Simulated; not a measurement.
**How CdTe (F-43m) expands on warming**

Symmetry: F-43m, No. 216, cubic system. Conventional cell: a = 6.718 Å, b = 6.718 Å, c = 6.718 Å, α = 90.00°, β = 90.00°, γ = 90.00°. Nearest to Cd lie 4 Te at 2.91 Å. Nearest to Te lie 4 Cd at 2.91 Å. Farther neighbours and most contacts between anions are not listed.

```xyz
2
Lattice="0.0000 3.3592 3.3592 3.3592 0.0000 3.3592 3.3592 3.3592 0.0000" Properties=species:S:1:pos:R:3 pbc="T T T"
Cd    0.0000    0.0000    0.0000
Te    1.6796    1.6796    1.6796
```

```yaml
method: DFT RPBE, scalar-relativistic, plane waves, PAW
program: unnamed code
settings_of_one_run: cutoff 487.2 eV, 10×10×10 k-mesh, fixed occupations, highest temperature 800 K, 2×2×2 q-mesh
cost: 5 runs, 11 min in all on 4 threads of Arm Neoverse V2, shared host (the runs of this entry)
notes: The database entry behind the starting cell differs from later determinations by our own check (an axis about 1.1 % short against later determinations). The program’s warnings: phonon interpolation lacks quadrupole term and thermal expansion settings.
settings_of_these_figures: RPBE, 487.2 eV, k 10×10×10, q 2×2×2
volume_expansion_coefficient_at_298_k: 31.02 1e-6/K
c_p_at_298_k: 24.68 J/mol-atom/K
entropy_at_298_k: 49.78 J/mol-atom/K
isothermal_bulk_modulus_at_298_k: 27.54 GPa
grueneisen_parameter_at_298_k: 0.8036
volume_at_298_k: 38.26 Å³/atom
principal_linear_expansion_coefficients_at_298_k: 10.34, 10.34, 10.34 1e-6/K
```

Near room temperature CdTe expands by 31.0 × 10⁻⁶/K in volume by RPBE, with C_P = 24.7 J/(mol K) per mole of atoms and B_T = 27.5 GPa. C_P at room temperature is 99 % of the classical 3R an atom.

[Logs are printed without paths, hosts, clocks, repeated set-up lines and the standing remarks that a program may print on its own settings, such as how far it seeks lower states.]

[Hosts, paths, dates, database ids (printed as entryN), source tags and the programs' standing remarks are cut or masked in the printed files.]

[A step with changed settings may run another functional than the one named; its input shows which.]
